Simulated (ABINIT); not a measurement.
**AgI (F-43m): least direct gap against volume**

The cell of AgI (F-43m) is scaled evenly and the response computed anew at each volume, on one mesh.

The structure is cubic, space group F-43m (No. 216). Conventional cell: a = 6.473 Å, b = 6.473 Å, c = 6.473 Å, α = 90.00°, β = 90.00°, γ = 90.00°. I on site c has 4 Ag at 2.80 Å as nearest neighbours. Around Ag on site a lie 4 I at 2.80 Å.

Method: ABINIT 10.8.3, PBE, independent particles, k-mesh 9×9×9, Lorentzian half width 0.04 eV.

Launch of the response step: `optic optic.abi`. The series took 9.1 min in all, its band step included, on 4 threads of Intel(R) Xeon(R) Processor @ 2.70GHz, with other jobs on the host.

| V/V₀ | V (Å³, primitive cell) | least direct gap (eV) |
| --- | --- | --- |
| 0.94 | 63.74 | 1.3398 |
| 0.97 | 65.77 | 1.3386 |
| 1.00 | 67.80 | 1.3386 |
| 1.03 | 69.84 | 1.3396 |
| 1.06 | 71.87 | ? |

For small changes the quantity should be close to linear in ln V.

Working, on the rows shown:

| x = ln(V/V₀) | y = least direct gap |
| --- | --- |
| -0.0618754 | 1.3398 |
| -0.0304592 | 1.3386 |
| 0 | 1.3386 |
| 0.0295588 | 1.3396 |

Means: x̄ = -0.015694, ȳ = 1.3391. Σ(x − x̄)(y − ȳ) = -1.016e-05, Σ(x − x̄)² = 0.004645. Slope = -1.016e-05 / 0.004645 = -0.002188; intercept = ȳ − slope · x̄ = 1.3391. The line misses the rows shown by at most 0.00058 eV.

Question: Fill in the last column of the withheld row.

Answer: At x = 0.058269 the line gives y = 1.339 eV. The run gave 1.3417 eV, so the extrapolation is off by 0.0027 eV, 87 % of the range in the table. The law describes these rows poorly: it misses even the rows shown by over a tenth of the range.

Between the rows on either side of x = 0 the slope is (1.3396 − 1.3386) / (0.029559 − (-0.030459)) = 0.01666. That is a volume deformation potential of 0.0 eV: the least direct gap on this mesh narrows by 0 meV for each per cent of compression. The cell comes from an older database entry, whose edges can be off by a per cent or so. PBE gaps are as a rule too small. Spin-orbit coupling is left out.
